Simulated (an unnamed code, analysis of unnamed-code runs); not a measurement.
# A hop of H in MgH2 (P4_2/mnm), charge +1

Aim: the barrier of one jump in MgH2 (P4_2/mnm) at charge +1: V_H hop (2.7 Å). The model is a cell of 72 host atoms with 1 H taken out; H is the atom that moves.

Program: the unnamed code. Level of theory: plane-wave PAW DFT, PBEsol; nudged elastic band between two relaxed defect structures at fixed charge in a uniform background. Results are calculated unless marked as measured.

### Step 1. Set-up

The cell holds 71 atoms: 24 Mg and 47 H. Its edges and angles: a = 8.954 Å, b = 8.954 Å, c = 9.023 Å, α = 90.0°, β = 90.0°, γ = 90.0°. It derives from MgH2 (space group P4_2/mnm). Nearest the centre at fractional (0.375, 0.723, 0.583): Mg25 at 1.37 Å, H32 at 1.37 Å, H34 at 2.22 Å, Mg67 at 2.41 Å, H27 at 2.53 Å, Mg30 at 2.53 Å, H33 at 2.53 Å, H65 at 2.67 Å. The cell carries charge +1.

The cell's shortest repeat is 9.0 Å.

### Step 2. Relaxation of the start point, charge +1

A barrier is counted from a minimum, so both ends are relaxed first. Small random displacements break the symmetry of the ideal sites, so that the defect can distort if it gains by it. The charge of +1 is set by the electron count, and a uniform background keeps the cell neutral.

Contents of qp1_c72k1s.start/input.yaml:

```yaml
crystal:
  lattice:
    - [8.95437022, 0.0, 0.0]
    - [0.0, 8.95437022, 0.0]
    - [0.0, 0.0, 9.02322147]
  atoms:
    - { symbol: Mg, position: [0.25, 0.25, 0.16666667] }
    - { symbol: Mg, position: [0.0, 0.0, 0.0] }
    - { symbol: H, position: [0.34777186, 0.34777186, 0.0] }
    - { symbol: H, position: [0.40222814, 0.09777186, 0.16666667] }
    - { symbol: H, position: [0.15222814, 0.15222814, 0.0] }
    - { symbol: H, position: [0.09777186, 0.40222814, 0.16666667] }
    - { symbol: Mg, position: [0.25, 0.25, 0.5] }
    - { symbol: Mg, position: [0.0, 0.0, 0.33333333] }
    - { symbol: H, position: [0.34777186, 0.34777186, 0.33333333] }
    - { symbol: H, position: [0.40222814, 0.09777186, 0.5] }
    - { symbol: H, position: [0.15222814, 0.15222814, 0.33333333] }
    - { symbol: H, position: [0.09777186, 0.40222814, 0.5] }
    - { symbol: Mg, position: [0.25, 0.25, 0.83333333] }
    - { symbol: Mg, position: [0.0, 0.0, 0.66666667] }
    - { symbol: H, position: [0.34777186, 0.34777186, 0.66666667] }
    - { symbol: H, position: [0.40222814, 0.09777186, 0.83333333] }
    - { symbol: H, position: [0.15222814, 0.15222814, 0.66666667] }
    - { symbol: H, position: [0.09777186, 0.40222814, 0.83333333] }
    - { symbol: Mg, position: [0.25, 0.75, 0.16666667] }
    - { symbol: Mg, position: [0.0, 0.5, 0.0] }
    - { symbol: H, position: [0.34777186, 0.84777186, 0.0] }
    - { symbol: H, position: [0.40222814, 0.59777186, 0.16666667] }
    - { symbol: H, position: [0.15222814, 0.65222814, 0.0] }
    - { symbol: H, position: [0.09777186, 0.90222814, 0.16666667] }
    - { symbol: Mg, position: [0.25, 0.75, 0.5] }
    - { symbol: Mg, position: [0.0, 0.5, 0.33333333] }
    - { symbol: H, position: [0.34777186, 0.84777186, 0.33333333] }
    - { symbol: H, position: [0.15222814, 0.65222814, 0.33333333] }
    - { symbol: H, position: [0.09777186, 0.90222814, 0.5] }
    - { symbol: Mg, position: [0.25, 0.75, 0.83333333] }
    - { symbol: Mg, position: [0.0, 0.5, 0.66666667] }
    - { symbol: H, position: [0.34777186, 0.84777186, 0.66666667] }
    - { symbol: H, position: [0.40222814, 0.59777186, 0.83333333] }
    - { symbol: H, position: [0.15222814, 0.65222814, 0.66666667] }
    - { symbol: H, position: [0.09777186, 0.90222814, 0.83333333] }
    - { symbol: Mg, position: [0.75, 0.25, 0.16666667] }
    - { symbol: Mg, position: [0.5, 0.0, 0.0] }
    - { symbol: H, position: [0.84777186, 0.34777186, 0.0] }
    - { symbol: H, position: [0.90222814, 0.09777186, 0.16666667] }
    - { symbol: H, position: [0.65222814, 0.15222814, 0.0] }
    - { symbol: H, position: [0.59777186, 0.40222814, 0.16666667] }
    - { symbol: Mg, position: [0.75, 0.25, 0.5] }
    - { symbol: Mg, position: [0.5, 0.0, 0.33333333] }
    - { symbol: H, position: [0.84777186, 0.34777186, 0.33333333] }
    - { symbol: H, position: [0.90222814, 0.09777186, 0.5] }
    - { symbol: H, position: [0.65222814, 0.15222814, 0.33333333] }
    - { symbol: H, position: [0.59777186, 0.40222814, 0.5] }
    - { symbol: Mg, position: [0.75, 0.25, 0.83333333] }
    - { symbol: Mg, position: [0.5, 0.0, 0.66666667] }
    - { symbol: H, position: [0.84777186, 0.34777186, 0.66666667] }
    - { symbol: H, position: [0.90222814, 0.09777186, 0.83333333] }
    - { symbol: H, position: [0.65222814, 0.15222814, 0.66666667] }
    - { symbol: H, position: [0.59777186, 0.40222814, 0.83333333] }
    - { symbol: Mg, position: [0.75, 0.75, 0.16666667] }
    - { symbol: Mg, position: [0.5, 0.5, 0.0] }
    - { symbol: H, position: [0.84777186, 0.84777186, 0.0] }
    - { symbol: H, position: [0.90222814, 0.59777186, 0.16666667] }
    - { symbol: H, position: [0.65222814, 0.65222814, 0.0] }
    - { symbol: H, position: [0.59777186, 0.90222814, 0.16666667] }
    - { symbol: Mg, position: [0.75, 0.75, 0.5] }
    - { symbol: Mg, position: [0.5, 0.5, 0.33333333] }
    - { symbol: H, position: [0.84777186, 0.84777186, 0.33333333] }
    - { symbol: H, position: [0.90222814, 0.59777186, 0.5] }
    - { symbol: H, position: [0.65222814, 0.65222814, 0.33333333] }
    - { symbol: H, position: [0.59777186, 0.90222814, 0.5] }
    - { symbol: Mg, position: [0.75, 0.75, 0.83333333] }
    - { symbol: Mg, position: [0.5, 0.5, 0.66666667] }
    - { symbol: H, position: [0.84777186, 0.84777186, 0.66666667] }
    - { symbol: H, position: [0.90222814, 0.59777186, 0.83333333] }
    - { symbol: H, position: [0.65222814, 0.65222814, 0.66666667] }
    - { symbol: H, position: [0.59777186, 0.90222814, 0.83333333] }
total_charge: 1
basis:
  ecutwfc: 420
  xc_grid: 2
hamiltonian:
  xc: pbesol
kpoints:
  mp_grid: { grid: [1, 1, 1], shift: [0.25, 0.25, 0.25] }
scf:
  occupations: { method: fixed }
  max_iter: 150
output:
  forces: true
relax:
  f_tol: 0.02
  max_steps: 70
  random_displacement: { amplitude: 0.03, seed: 3918 }
```

Launch:

```sh
$ dft run input.yaml --threads 32 --pin off --max-ram 84787MiB --backend cuda --events-out ev --progress --plain --runs-dir out --max-vram 78GiB
```

Numbers of over 12 decimals in the logs are rounded to 6 here.

The log of the run:

```text
[... repeated set-up lines and file paths are left out, and long positions are rounded to six places ...]
The last accepted step is kept in <dir> (removed where the run ends without a failure and the disk answers)
Engine: dft, aarch64-unknown-linux-gnu
Pseudopotentials: kind: paw
Pseudopotential: Mg, paw, valence charge 10, recommended cutoff 420 eV (normal), Mg.paw
Pseudopotential: H, paw, valence charge 1, recommended cutoff 420 eV (normal), H.paw
Functional definition: PBEsol
  exchange = pbesol_x
  correlation = pbesol_c
[...]
Crystal: 71 atoms, lattice volume = 723.489 Å³
Basis set: ecut = 420 eV, 14111 PW (Γ), exchange–correlation on 120×120×128 points (8 copies of the dense FFT grid, shifted against one another)
Bands: 214, of which v1, the nominal top of the filled ones, is band 143 counted from 1 (142 counted from 0)
Symmetry: 1 space group operations
k-points: 1
Non-local potential: Mg, projectors of the file, l = 0: 3, l = 1: 2, l = 2: 1
Non-local potential: H, projectors of the file, l = 0: 2, l = 1: 1
PAW form: soft (Blöchl's): semilocal exchange-correlation on the pseudo side does not see the compensation charge
PAW frozen core: Mg, regenerated for the run's functional, and the local potential with it (the file was generated under x = pbe(κ = 0.804, μ = 0.219515), c = pbe(β = 0.066725))
PAW one-centre angular grid: Mg, 110 points (default); XC on 64 Gauss nodes
PAW one-centre angular grid: H, 110 points (default); XC on 64 Gauss nodes
Initial density: superposition of atomic densities (neutral atoms scaled as one to the charged cell's electrons: chi_scale 0, normalization atom), corrected by the library's trained network
Initial wavefunctions: pseudopotential atomic-orbital guess
[...]
Functional: x = pbesol(κ = 0.804, μ = 0.123457), c = pbesol(β = 0.046)
SCF iter   1: F=—  HF=-46640.549637 eV  |F-HF|=—  |Δ(HF+E_count)|=         —  Δρ=1.07e-2  dr2=1.08e0  ethr=1.77e-3  ⟨swp⟩=5.0  Hψ=604  notcnv=0  defer=68
preconditioner: auto → Resta (q_TF=auto, 2.337 Å⁻¹)  ε∞=2.6  [insulator: Δε(μ)=2.111 eV  Ē_g=10.482 eV  n_scr=170 (ndim 8)  ℏωp=13.4 eV  f_vac=0.000  ε∞_Penn≈2.6]
SCF iter   2: F=—  HF=-46640.226709 eV  |F-HF|=—  |Δ(HF+E_count)|=   3.23e-1  Δρ=5.10e-3  dr2=2.57e-1  ethr=3.76e-4  ⟨swp⟩=2.0  Hψ=224  notcnv=0  defer=69
SCF iter   3: F=—  HF=-46640.136970 eV  |F-HF|=—  |Δ(HF+E_count)|=   8.97e-2  Δρ=7.45e-4  dr2=5.95e-3  ethr=8.99e-5  ⟨swp⟩=3.0  Hψ=200  notcnv=0  defer=38
automatic band count: iteration 3 solves 183 bands in place of 214: the levels show a gap, and the empty bands left out lie too high to hold charge; the band table lists the bands solved (type scf.n_extra_bands for more)
SCF iter   4: F=—  HF=-46640.138189 eV  |F-HF|=—  |Δ(HF+E_count)|=   1.22e-3  Δρ=1.83e-4  dr2=2.82e-4  ethr=2.08e-6  ⟨swp⟩=2.0  Hψ=304  notcnv=0  defer=38
[...]
SCF iter   6: F=-46640.138233 eV  HF=-46640.138233 eV  |F-HF|=3.74e-8  |Δ(HF+E_count)|=   1.95e-6  Δρ=9.25e-6  dr2=8.64e-7  ethr=3.32e-9  ⟨swp⟩=2.0  Hψ=600  notcnv=0
SCF 1 converged in 6 iterations: F = -46640.138233 eV  dr2 = 8.64e-7
  greatest PAW one-centre occupation: 1.000 electrons in one spin orbital (limit 2), on the Mg atom at site 54 (counted from 0), in its partial waves of l = 0
relax step   1: F+E_penalty+E_count = -46640.13823333 eV  Δ(F+E_penalty+E_count) = +0.000e0 eV  max|allowed force component| = 1.400e0 eV/Å  Δτ_max = 0.0000 Å  (6 SCF iters, dr2 threshold 1.00e-5 eV, accepted)
[... the SCF cycles and remarks between the steps are left out from here to the last step ...]
relax step   2: F+E_penalty+E_count = -46640.90014132 eV  Δ(F+E_penalty+E_count) = -7.619e-1 eV  max|allowed force component| = 2.435e-1 eV/Å  Δτ_max = 0.1948 Å  (5 SCF iters, dr2 threshold 1.00e-4 eV, accepted)
relax step   3: F+E_penalty+E_count = -46641.07037473 eV  Δ(F+E_penalty+E_count) = -1.702e-1 eV  max|allowed force component| = 6.199e-2 eV/Å  Δτ_max = 0.1320 Å  (6 SCF iters, dr2 threshold 3.71e-6 eV, accepted)
[...]
SCF 4 converged in 5 iterations: F = -46641.078304 eV  dr2 = 4.60e-8
relax step   4: F+E_penalty+E_count = -46641.07830405 eV  Δ(F+E_penalty+E_count) = -7.929e-3 eV  max|allowed force component| = 7.590e-3 eV/Å  Δτ_max = 0.0279 Å  (5 SCF iters, accepted)
SCF converged after 5 iterations
[...]
- { symbol: H, position: [0.345765, 0.357753, 0.663421] }
    - { symbol: H, position: [0.400321, 0.097969, 0.831986] }
    - { symbol: H, position: [0.151650, 0.153475, 0.667027] }
    - { symbol: H, position: [0.098347, 0.404381, 0.832202] }
    - { symbol: Mg, position: [0.254042, 0.746208, 0.168300] }
    - { symbol: Mg, position: [-0.000264, 0.501713, 7.699879923079054e-5] }
    - { symbol: H, position: [0.349437, 0.844430, -3.0134168419396054e-5] }
    - { symbol: H, position: [0.406362, 0.594273, 0.170648] }
    - { symbol: H, position: [0.155828, 0.650579, -8.443626474220346e-5] }
    - { symbol: H, position: [0.101176, 0.899222, 0.172310] }
    - { symbol: Mg, position: [0.228210, 0.772018, 0.499953] }
    - { symbol: Mg, position: [-0.001133, 0.500448, 0.333628] }
    - { symbol: H, position: [0.353859, 0.839600, 0.341410] }
    - { symbol: H, position: [0.160697, 0.646364, 0.340879] }
    - { symbol: H, position: [0.085815, 0.913918, 0.499941] }
    - { symbol: Mg, position: [0.253917, 0.746088, 0.831559] }
    - { symbol: Mg, position: [-0.000953, 0.500188, 0.666352] }
    - { symbol: H, position: [0.353591, 0.839793, 0.659094] }
    - { symbol: H, position: [0.405949, 0.593875, 0.829254] }
    - { symbol: H, position: [0.160875, 0.646051, 0.658414] }
    - { symbol: H, position: [0.100719, 0.898788, 0.827592] }
    - { symbol: Mg, position: [0.754278, 0.245593, 0.163836] }
    - { symbol: Mg, position: [0.498413, 0.000410, -0.000151] }
    - { symbol: H, position: [0.851616, 0.346170, 0.000368] }
    - { symbol: H, position: [0.904152, 0.095947, 0.163262] }
    - { symbol: H, position: [0.654075, 0.148428, -0.000256] }
    - { symbol: H, position: [0.603560, 0.396345, 0.152783] }
    - { symbol: Mg, position: [0.750534, 0.249705, 0.500045] }
    - { symbol: Mg, position: [0.499966, 0.001163, 0.333577] }
    - { symbol: H, position: [0.839865, 0.353211, 0.333043] }
    - { symbol: H, position: [0.899774, 0.100568, 0.499962] }
    - { symbol: H, position: [0.648011, 0.158963, 0.332810] }
    - { symbol: H, position: [0.591225, 0.408761, 0.499951] }
    - { symbol: Mg, position: [0.754557, 0.245858, 0.836285] }
    - { symbol: Mg, position: [0.499760, 0.001363, 0.666296] }
    - { symbol: H, position: [0.841103, 0.352278, 0.667295] }
    - { symbol: H, position: [0.904355, 0.096133, 0.836673] }
    - { symbol: H, position: [0.647130, 0.160215, 0.666993] }
    - { symbol: H, position: [0.603680, 0.396466, 0.847131] }
    - { symbol: Mg, position: [0.749181, 0.751558, 0.166236] }
    - { symbol: Mg, position: [0.496531, 0.503551, -5.5750301221720046e-5] }
    - { symbol: H, position: [0.849381, 0.847518, 0.000135] }
    - { symbol: H, position: [0.902333, 0.599998, 0.167938] }
    - { symbol: H, position: [0.651406, 0.653183, -0.000152] }
    - { symbol: H, position: [0.595703, 0.901786, 0.167730] }
    - { symbol: Mg, position: [0.749678, 0.753650, 0.500122] }
    - { symbol: Mg, position: [0.518711, 0.481263, 0.317154] }
    - { symbol: H, position: [0.846431, 0.848592, 0.332905] }
    - { symbol: H, position: [0.901941, 0.601108, 0.500102] }
    - { symbol: H, position: [0.642340, 0.654286, 0.336561] }
    - { symbol: H, position: [0.600999, 0.908688, 0.500108] }
    - { symbol: Mg, position: [0.749369, 0.751780, 0.833772] }
    - { symbol: Mg, position: [0.518805, 0.481363, 0.682725] }
    - { symbol: H, position: [0.846005, 0.849272, 0.667179] }
    - { symbol: H, position: [0.902579, 0.600031, 0.832091] }
    - { symbol: H, position: [0.643236, 0.653837, 0.663724] }
    - { symbol: H, position: [0.595788, 0.902165, 0.831975] }
```

Elapsed: 1.6 s, on 1 × NVIDIA GB200 with 32 threads of Arm Neoverse V2, shared host; peak memory 1.2 GiB.

The steps of the relaxation:

```
step  energy less that of the first step (eV)  largest force component (eV/Å)
   1                                   0.0000                          1.4004
   2                                  -0.7619                          0.2435
   3                                  -0.9321                          0.0620
   4                                  -0.9401                          0.0076
```

The atoms that moved most (Å, from the sites as typed, ahead of the random displacement):

```
atom      dx      dy      dz  length
Mg61   0.168  -0.169  -0.146   0.279
Mg67   0.169  -0.168   0.145   0.279
Mg25  -0.195   0.196   0.000   0.276
 H29  -0.107   0.103   0.000   0.148
 H41   0.052  -0.054  -0.125   0.146
 H53   0.053  -0.053   0.125   0.146
 H34   0.078  -0.057  -0.074   0.122
 H27   0.055  -0.075   0.073   0.118
```

Neighbours of H32 at the end:

```
atom  distance (Å)
Mg25         1.921
Mg49         1.952
Mg30         1.980
 H34         2.447
 H65         2.710
 H33         2.725
 H71         2.729
 H10         2.755
 H35         2.778
```

This step gave:

```
free energy                                                                                       : -46641.0783 eV
r.m.s. move of the farther half of the atoms                                                      : 0.04854 Å
largest move from the ideal geometry of this structure, a common shift of the far atoms taken out : 0.2825 Å
```

The relaxation gained 0.940 eV and ended with a largest force component of 0.0076 eV/Å.

### Step 3. Relaxation of the end point, charge +1

The end point is relaxed in the same cell and settings, so that the two energies compare. Atoms more than 3.2 Å from the middle of the hop start where the first relaxation left them, the nearer ones on or close to their ideal places, with small random displacements.

Contents of qp1_c72k1s.end/input.yaml:

```yaml
crystal:
  lattice:
    - [8.95437022, 0.0, 0.0]
    - [0.0, 8.95437022, 0.0]
    - [0.0, 0.0, 9.02322147]
  atoms:
    - { symbol: Mg, position: [0.24877084, 0.25028415, 0.16641654] }
    - { symbol: Mg, position: [0.00712165, -0.00706337, 0.0001851] }
[... 22 atom lines left out ...]
    - { symbol: Mg, position: [0.25, 0.75, 0.5] }
[... 1 atom line left out ...]
    - { symbol: H, position: [0.34777186, 0.84777186, 0.33333333] }
    - { symbol: H, position: [0.15222814, 0.65222814, 0.33333333] }
    - { symbol: H, position: [0.09777186, 0.90222814, 0.5] }
    - { symbol: Mg, position: [0.25, 0.75, 0.83333333] }
[... 1 atom line left out ...]
    - { symbol: H, position: [0.402214, 0.597786, 0.5] }
    - { symbol: H, position: [0.40222814, 0.59777186, 0.83333333] }
    - { symbol: H, position: [0.15222814, 0.65222814, 0.66666667] }
[... 14 atom lines left out ...]
    - { symbol: Mg, position: [0.5, 0.0, 0.66666667] }
[... 15 atom lines left out ...]
    - { symbol: H, position: [0.59777186, 0.90222814, 0.5] }
[... 1 atom line left out ...]
    - { symbol: Mg, position: [0.5, 0.5, 0.66666667] }
[... 2 atom lines left out ...]
    - { symbol: H, position: [0.65222814, 0.65222814, 0.66666667] }
    - { symbol: H, position: [0.59620676, 0.90170768, 0.83220403] }
total_charge: 1
basis:
  ecutwfc: 420
  xc_grid: 2
hamiltonian:
  xc: pbesol
kpoints:
  mp_grid: { grid: [1, 1, 1], shift: [0.25, 0.25, 0.25] }
scf:
  occupations: { method: fixed }
  max_iter: 150
output:
  forces: true
relax:
  f_tol: 0.02
  max_steps: 70
  random_displacement: { amplitude: 0.01, seed: 3918 }
```

The log of the run:

```text
[...]
Crystal: 71 atoms, lattice volume = 723.489 Å³
Basis set: ecut = 420 eV, 14111 PW (Γ), exchange–correlation on 120×120×128 points (8 copies of the dense FFT grid, shifted against one another)
Bands: 214, of which v1, the nominal top of the filled ones, is band 143 counted from 1 (142 counted from 0)
Symmetry: 1 space group operations
k-points: 1
[...]
SCF iter   1: F=—  HF=-46640.445785 eV  |F-HF|=—  |Δ(HF+E_count)|=         —  Δρ=1.06e-2  dr2=9.79e-1  ethr=1.77e-3  ⟨swp⟩=5.0  Hψ=706  notcnv=0  defer=69
[...]
SCF iter   4: F=—  HF=-46640.063831 eV  |F-HF|=—  |Δ(HF+E_count)|=   3.78e-4  Δρ=1.91e-4  dr2=2.90e-4  ethr=2.03e-6  ⟨swp⟩=2.0  Hψ=304  notcnv=0  defer=38
[...]
SCF iter   6: F=-46640.063865 eV  HF=-46640.063865 eV  |F-HF|=1.25e-7  |Δ(HF+E_count)|=   2.46e-6  Δρ=9.64e-6  dr2=8.94e-7  ethr=3.50e-9  ⟨swp⟩=4.0  Hψ=505  notcnv=0
SCF 1 converged in 6 iterations: F = -46640.063865 eV  dr2 = 8.94e-7
[...]
- { symbol: Mg, position: [-0.004469, 0.495465, 0.002963] }
    - { symbol: H, position: [0.343773, 0.843822, -0.004001] }
    - { symbol: H, position: [0.403455, 0.598733, 0.166664] }
    - { symbol: H, position: [0.146525, 0.646032, 0.013739] }
    - { symbol: H, position: [0.098739, 0.903058, 0.166693] }
    - { symbol: Mg, position: [0.231041, 0.730804, 0.484016] }
    - { symbol: Mg, position: [-0.004456, 0.495445, 0.330511] }
[...]
- { symbol: Mg, position: [0.230834, 0.730964, 0.849177] }
    - { symbol: Mg, position: [-0.000563, 0.499420, 0.666689] }
[...]
- { symbol: Mg, position: [0.743319, 0.243221, 0.166736] }
    - { symbol: Mg, position: [0.495970, -0.004035, -0.001514] }
[...]
- { symbol: Mg, position: [0.751192, 0.750145, 0.500322] }
    - { symbol: Mg, position: [0.501808, 0.500559, 0.332875] }
[...]
- { symbol: Mg, position: [0.751029, 0.750212, 0.833101] }
    - { symbol: Mg, position: [0.503638, 0.500529, 0.666611] }
    - { symbol: H, position: [0.848595, 0.850807, 0.666843] }
    - { symbol: H, position: [0.909743, 0.603061, 0.833960] }
    - { symbol: H, position: [0.658538, 0.649202, 0.666530] }
    - { symbol: H, position: [0.589686, 0.896331, 0.825947] }
[key lines of the parts left out:]
SCF converged after 5 iterations
```

Elapsed: 2.6 s, on 1 × NVIDIA GB200 with 32 threads; peak memory 1.1 GiB.

Relaxation path:

```
step  energy less that of the first step (eV)  largest force component (eV/Å)
   1                                   0.0000                          1.1920
   2                                  -0.7891                          0.2991
   3                                  -0.9968                          0.0530
   4                                  -1.0042                          0.0055
```

The atoms that moved most (Å, from the sites as typed, ahead of the random displacement):

```
atom      dx      dy      dz  length
Mg25  -0.170  -0.172  -0.144   0.282
Mg30  -0.172  -0.171   0.143   0.281
Mg61  -0.155   0.176   0.140   0.273
Mg49   0.192   0.191   0.002   0.271
 H23  -0.087  -0.037   0.123   0.155
 H52   0.146   0.035  -0.003   0.150
 H53  -0.047   0.072  -0.122   0.149
 H28  -0.051  -0.056  -0.127   0.147
```

Neighbours of H32 at the end:

```
atom  distance (Å)
Mg25         1.912
Mg67         1.971
Mg61         2.009
 H47         2.523
 H27         2.648
 H34         2.690
 H64         2.725
 H70         2.740
 H15         2.786
```

Numbers from this step:

```yaml
free_energy: -46641.0680 eV
r_m_s_move_of_the_farther_half_of_the_atoms: 0.04816 Å
largest_move_from_the_ideal_geometry_of_this_structure_a_common_shift_of_the_far_atoms_taken_out: 0.2823 Å
```

The relaxation gained 1.004 eV and ended with a largest force component of 0.0055 eV/Å. The end lies 0.010 eV above the start.

(Part 1 of 3 ends here.)

[Logs are printed without paths, hosts, clocks, repeated set-up lines and the standing remarks that a program may print on its own settings, such as how far it seeks lower states.]

[Hosts, paths, dates, database ids (printed as entryN), source tags and the programs' standing remarks are cut or masked in the printed files.]
